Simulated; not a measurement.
**Magnetic state of CoTe2 (Mattagamite) from several starts**

Does CoTe2 (Mattagamite) prefer parallel or opposed moments?

Main program and level: unnamed code; PBEsol with U = 3.5 eV on Co d; plane-wave spin-polarised DFT, collinear, default PAW files, self-consistent single point.

Most raw output is cut from this account.

The database entry behind the starting cell is an old determination (1938), so it need not match the best structure at ambient conditions.

### Step 1. The structure

Symmetry: Pnnm, No. 58, orthorhombic system. Conventional cell: a = 5.301 Å, b = 6.298 Å, c = 3.882 Å, α = 90.00°, β = 90.00°, γ = 90.00°. Nearest to Co lie 6 Te at 2.55 to 2.60 Å. Te has 3 Co at 2.55 to 2.60 Å and 1 Te at 2.92 Å nearest. Farther neighbours and most contacts between anions are not listed.

### Step 2. Run 1 (ferro ++)

The first start has every moment pointing the same way.

Contents of input.yaml:

```yaml
crystal:
  lattice:
    - [5.301, 0.0, 0.0]
    - [0.0, 6.298, 0.0]
    - [0.0, 0.0, 3.882]
  atoms:
    - { symbol: Co, position: [0.0, 0.0, 0.0], spin: 3.0 }
    - { symbol: Co, position: [0.5, 0.5, 0.5], spin: 3.0 }
    - { symbol: Te, position: [0.22, 0.36, 0.0] }
    - { symbol: Te, position: [0.28, 0.86, 0.5] }
    - { symbol: Te, position: [0.78, 0.64, 0.0] }
    - { symbol: Te, position: [0.72, 0.14, 0.5] }
magnetization:
  spin_polarized: true
kpoints:
  mp_grid: { grid: [4, 4, 6] }
hamiltonian:
  xc: pbesol
  hubbard:
    sites: [{ species: Co, l: d, u_eff: 3.5 }]
    projectors: ortho-atomic
scf:
  occupations: { method: fermi_dirac, width: 0.05 }
checkpoint:
  write: ground.run
  compress: false
  write_wavefunctions: false
  write_every: 100000
```

Run with:

```
$ dft run input.yaml --threads 4 --pin off --max-ram 8192MiB --backend cpu --events-out ev --progress --plain --runs-dir out
```

The job ended after 69 s (4 threads of Arm Neoverse V2, shared host; peak memory 1.2 GiB).

Site moment by atom:

```tsv
atom	site moment (μB)
Co1	1.23
Co2	1.23
Te3	-0.06
Te4	-0.06
Te5	-0.06
Te6	-0.06
```

The run ends ferromagnetic, with moments up to 1.23 μB.

### Step 3. Start 2: antiferro q=(1/2,1/2,1/2) +−+−

Wavevectors q are in fractions of the reciprocal vectors of the first cell as typed.

Opposed moments come next.

The shells start from the occupation matrices of the lowest run so far, in the hope that the orders share one orbital state.

This order needs a doubled cell of 12 atoms.

Contents of input.yaml:

```yaml
crystal:
  lattice:
    - [10.602, 0.0, 0.0]
    - [5.301, 6.298, 0.0]
    - [5.301, 0.0, 3.882]
  atoms:
    - { symbol: Co, position: [0.0, 0.0, 0.0], spin: 3.0 }
    - { symbol: Co, position: [0.5, 0.0, 0.0], spin: -3.0 }
    - { symbol: Co, position: [0.75, 0.5, 0.5], spin: 3.0 }
    - { symbol: Co, position: [0.25, 0.5, 0.5], spin: -3.0 }
    - { symbol: Te, position: [0.93, 0.36, 0.0] }
    - { symbol: Te, position: [0.43, 0.36, 0.0] }
    - { symbol: Te, position: [0.46, 0.86, 0.5] }
    - { symbol: Te, position: [0.96, 0.86, 0.5] }
    - { symbol: Te, position: [0.07, 0.64, 0.0] }
    - { symbol: Te, position: [0.57, 0.64, 0.0] }
    - { symbol: Te, position: [0.04, 0.14, 0.5] }
    - { symbol: Te, position: [0.54, 0.14, 0.5] }
magnetization:
  spin_polarized: true
kpoints:
  mp_grid: { grid: [4, 4, 8] }
hamiltonian:
  xc: pbesol
  hubbard:
    occupation_matrices:
      a0_more:
        matrix:
          - [0.9349, 0.0, 0.0, -0.026, 0.0362]
          - [0.0, 0.9072, 0.0268, 0.0, 0.0]
          - [0.0, 0.0268, 0.9374, 0.0, 0.0]
          - [-0.026, 0.0, 0.0, 0.9354, 0.0236]
          - [0.0362, 0.0, 0.0, 0.0236, 0.9222]
      a0_less:
        matrix:
          - [0.8255, 0.0, 0.0, -0.1352, 0.2077]
          - [0.0, 0.4304, 0.2585, 0.0, 0.0]
          - [0.0, 0.2585, 0.7754, 0.0, 0.0]
          - [-0.1352, 0.0, 0.0, 0.7712, 0.2009]
          - [0.2077, 0.0, 0.0, 0.2009, 0.6184]
      a1_more:
        matrix:
          - [0.9349, 0.0, 0.0, -0.026, -0.0362]
          - [0.0, 0.9072, -0.0268, 0.0, 0.0]
          - [0.0, -0.0268, 0.9374, 0.0, 0.0]
          - [-0.026, 0.0, 0.0, 0.9354, -0.0236]
          - [-0.0362, 0.0, 0.0, -0.0236, 0.9222]
      a1_less:
        matrix:
          - [0.8255, 0.0, 0.0, -0.1352, -0.2077]
          - [0.0, 0.4304, -0.2585, 0.0, 0.0]
          - [0.0, -0.2585, 0.7754, 0.0, 0.0]
          - [-0.1352, 0.0, 0.0, 0.7712, -0.2009]
          - [-0.2077, 0.0, 0.0, -0.2009, 0.6184]
    sites:
      - { site: 0, l: d, u_eff: 3.5, starting_ns: [{ spin: up, occupation_matrix: a0_more }, { spin: down, occupation_matrix: a0_less }] }
      - { site: 1, l: d, u_eff: 3.5, starting_ns: [{ spin: up, occupation_matrix: a0_less }, { spin: down, occupation_matrix: a0_more }] }
      - { site: 2, l: d, u_eff: 3.5, starting_ns: [{ spin: up, occupation_matrix: a1_more }, { spin: down, occupation_matrix: a1_less }] }
      - { site: 3, l: d, u_eff: 3.5, starting_ns: [{ spin: up, occupation_matrix: a1_less }, { spin: down, occupation_matrix: a1_more }] }
    projectors: ortho-atomic
scf:
  occupations: { method: fermi_dirac, width: 0.05 }
  lower_state_search: "off"
checkpoint:
  write: ground.run
  compress: false
  write_wavefunctions: false
  write_every: 100000
```

Wall time 43 s (4 threads); peak memory 2 GiB.

Site moment by atom:

```tsv
atom	site moment (μB)
Co1	1.18
Co2	-1.18
Co3	1.18
Co4	-1.18
Te5	-0.03
Te6	0.03
Te7	-0.03
Te8	0.03
Te9	-0.03
Te10	0.03
Te11	-0.03
Te12	0.03
```

The run ends antiferromagnetic, with moments up to 1.18 μB, 34.0 meV an atom above the first run in free energy.

### Step 4. Run 3 (antiferro +−)

The density is converged from the given moments; the state reached depends on that start.

To compare like with like, the orbital state of the lowest run so far is carried over.

Contents of input.yaml:

```yaml
crystal:
  lattice:
    - [5.301, 0.0, 0.0]
    - [0.0, 6.298, 0.0]
    - [0.0, 0.0, 3.882]
  atoms:
    - { symbol: Co, position: [0.0, 0.0, 0.0], spin: 3.0 }
    - { symbol: Co, position: [0.5, 0.5, 0.5], spin: -3.0 }
    - { symbol: Te, position: [0.22, 0.36, 0.0] }
    - { symbol: Te, position: [0.28, 0.86, 0.5] }
    - { symbol: Te, position: [0.78, 0.64, 0.0] }
    - { symbol: Te, position: [0.72, 0.14, 0.5] }
magnetization:
  spin_polarized: true
kpoints:
  mp_grid: { grid: [4, 4, 6] }
hamiltonian:
  xc: pbesol
  hubbard:
    occupation_matrices:
      a0_more:
        matrix:
          - [0.9349, 0.0, 0.0, -0.026, 0.0362]
          - [0.0, 0.9072, 0.0268, 0.0, 0.0]
          - [0.0, 0.0268, 0.9374, 0.0, 0.0]
          - [-0.026, 0.0, 0.0, 0.9354, 0.0236]
          - [0.0362, 0.0, 0.0, 0.0236, 0.9222]
      a0_less:
        matrix:
          - [0.8255, 0.0, 0.0, -0.1352, 0.2077]
          - [0.0, 0.4304, 0.2585, 0.0, 0.0]
          - [0.0, 0.2585, 0.7754, 0.0, 0.0]
          - [-0.1352, 0.0, 0.0, 0.7712, 0.2009]
          - [0.2077, 0.0, 0.0, 0.2009, 0.6184]
      a1_more:
        matrix:
          - [0.9349, 0.0, 0.0, -0.026, -0.0362]
          - [0.0, 0.9072, -0.0268, 0.0, 0.0]
          - [0.0, -0.0268, 0.9374, 0.0, 0.0]
          - [-0.026, 0.0, 0.0, 0.9354, -0.0236]
          - [-0.0362, 0.0, 0.0, -0.0236, 0.9222]
      a1_less:
        matrix:
          - [0.8255, 0.0, 0.0, -0.1352, -0.2077]
          - [0.0, 0.4304, -0.2585, 0.0, 0.0]
          - [0.0, -0.2585, 0.7754, 0.0, 0.0]
          - [-0.1352, 0.0, 0.0, 0.7712, -0.2009]
          - [-0.2077, 0.0, 0.0, -0.2009, 0.6184]
    sites:
      - { site: 0, l: d, u_eff: 3.5, starting_ns: [{ spin: up, occupation_matrix: a0_more }, { spin: down, occupation_matrix: a0_less }] }
      - { site: 1, l: d, u_eff: 3.5, starting_ns: [{ spin: up, occupation_matrix: a1_less }, { spin: down, occupation_matrix: a1_more }] }
    projectors: ortho-atomic
scf:
  occupations: { method: fermi_dirac, width: 0.05 }
  lower_state_search: "off"
checkpoint:
  write: ground.run
  compress: false
  write_wavefunctions: false
  write_every: 100000
```

Run time: 15 s. Hardware: 4 threads; peak memory 0.88 GiB; 58 s of CPU time.

Site moment by atom:

```tsv
atom	site moment (μB)
Co1	1.15
Co2	-1.15
Te3	0.02
Te4	-0.02
Te5	0.02
Te6	-0.02
```

The run ends antiferromagnetic, with moments up to 1.15 μB, 43.3 meV an atom above the first run in free energy.

### Step 5. Order 4, typed as antiferro q=(1/2,0,0) +−+−

To compare like with like, the orbital state of the lowest run so far is carried over.

This order needs a doubled cell of 12 atoms.

Edit input.yaml of step 4 so:

```diff
@@ -2,3 +2,3 @@
   lattice:
-    - [5.301, 0.0, 0.0]
+    - [10.602, 0.0, 0.0]
     - [0.0, 6.298, 0.0]
@@ -7,7 +7,13 @@
     - { symbol: Co, position: [0.0, 0.0, 0.0], spin: 3.0 }
-    - { symbol: Co, position: [0.5, 0.5, 0.5], spin: -3.0 }
-    - { symbol: Te, position: [0.22, 0.36, 0.0] }
-    - { symbol: Te, position: [0.28, 0.86, 0.5] }
-    - { symbol: Te, position: [0.78, 0.64, 0.0] }
-    - { symbol: Te, position: [0.72, 0.14, 0.5] }
+    - { symbol: Co, position: [0.5, 0.0, 0.0], spin: -3.0 }
+    - { symbol: Co, position: [0.25, 0.5, 0.5], spin: 3.0 }
+    - { symbol: Co, position: [0.75, 0.5, 0.5], spin: -3.0 }
+    - { symbol: Te, position: [0.11, 0.36, 0.0] }
+    - { symbol: Te, position: [0.61, 0.36, 0.0] }
+    - { symbol: Te, position: [0.14, 0.86, 0.5] }
+    - { symbol: Te, position: [0.64, 0.86, 0.5] }
+    - { symbol: Te, position: [0.39, 0.64, 0.0] }
+    - { symbol: Te, position: [0.89, 0.64, 0.0] }
+    - { symbol: Te, position: [0.36, 0.14, 0.5] }
+    - { symbol: Te, position: [0.86, 0.14, 0.5] }
 magnetization:
@@ -15,3 +21,3 @@
 kpoints:
-  mp_grid: { grid: [4, 4, 6] }
+  mp_grid: { grid: [2, 4, 6] }
 hamiltonian:
@@ -50,3 +56,5 @@
       - { site: 0, l: d, u_eff: 3.5, starting_ns: [{ spin: up, occupation_matrix: a0_more }, { spin: down, occupation_matrix: a0_less }] }
-      - { site: 1, l: d, u_eff: 3.5, starting_ns: [{ spin: up, occupation_matrix: a1_less }, { spin: down, occupation_matrix: a1_more }] }
+      - { site: 1, l: d, u_eff: 3.5, starting_ns: [{ spin: up, occupation_matrix: a0_less }, { spin: down, occupation_matrix: a0_more }] }
+      - { site: 2, l: d, u_eff: 3.5, starting_ns: [{ spin: up, occupation_matrix: a1_more }, { spin: down, occupation_matrix: a1_less }] }
+      - { site: 3, l: d, u_eff: 3.5, starting_ns: [{ spin: up, occupation_matrix: a1_less }, { spin: down, occupation_matrix: a1_more }] }
     projectors: ortho-atomic
```

The job ended after 28 s (4 threads; peak memory 1.7 GiB).

The run ends antiferromagnetic, with moments up to 1.17 μB, 31.9 meV an atom above the first run in free energy.

### Step 6. Ranking

Lowest of the starts tried; no proof of the ground state. Ranking, by row:

```tsv
typed order	final state	order kept	energy over the lowest (meV an atom)	energy (meV a magnetic atom)	largest moment (μB)	net moment (μB a cell)	atoms
ferro ++	ferromagnetic	yes	0	0	1.232	2.006	6
antiferro q=(1/2,0,0) +-+-	antiferromagnetic	yes	31.87	95.61	1.165	0	12
antiferro q=(1/2,1/2,1/2) +-+-	antiferromagnetic	yes	33.99	102	1.184	0	12
antiferro +-	antiferromagnetic	yes	43.27	129.8	1.149	0	6
```

### Step 7. Check by the couplings

Couplings from a run on the lowest state (constrained moments), the nearest shells, then any above a tenth of the largest J:

```tsv
pair	distance (Å)	mean J (meV)	range within the shell (meV)
Co–Co	3.88	6.09	0
Co–Co	4.55	6.24	0
Co–Co	5.30	0.0603	0
Co–Co	6.30	0.629	0
Co–Co	6.57	2.27	0
Co–Co	7.13	0.337	0
Co–Co	7.40	1.13	0
Co–Co	7.76	2.11	0
Co–Co	8.23	1.16	2.7
```

With E = −Σ J e·e over ordered pairs, summed pair by pair out to 10.54 Å, the orders cost (meV a magnetic atom):

```tsv
typed order	self-consistent	from the couplings
ferro ++	0.0	0.0
antiferro q=(1/2,0,0) +-+-	95.6	84.1
antiferro q=(1/2,1/2,1/2) +-+-	102.0	83.8
antiferro +-	129.8	105.5
```

### Step 8. Outcome

```
lowest state found                : ferromagnetic (typed ferro ++)
largest site moment in that state : 1.23 μB
net moment a cell in that state   : 2.01 μB
next state                        : antiferromagnetic, 95.6 meV a magnetic atom higher
```

Of the runs that finished, the ferromagnetic state from the start «ferro ++» lies lowest, with moments up to 1.23 μB, 96 meV a magnetic atom below the next, an antiferromagnetic state. The couplings rank the orders otherwise than the self-consistent runs; why was not tested.

What this leaves open: The k meshes of the cells are not all equivalent, which blurs small differences. Only free energies at a smearing of 0.05 eV are compared; with states at the Fermi level the differences shift at zero width. Only 4 distinct collinear end states were compared; further patterns, canted and longer-period orders are not in the ranking. The cell is a database entry; whether it is the phase that this substance takes at low temperature was not checked, so the results belong to this structure alone. This state has no gap, for one spin at least. Whether the real crystal is a metal was not checked: correlation or a distortion that this level or cell lacks can open a gap in such compounds, and a U can create order in a metal.

[Logs and program files are shortened in this print: banners, set-up blocks, solver, clock and traceback lines can be left out without a mark of their own.]

[Logs are printed without paths, hosts, clocks, repeated set-up lines and the standing remarks that a program may print on its own settings, such as how far it seeks lower states.]

[Hosts, paths, dates, database ids (printed as entryN), source tags and the programs' standing remarks are cut or masked in the printed files.]

[Where a cell is said to come from a database of computed structures, the database is the Materials Project.]
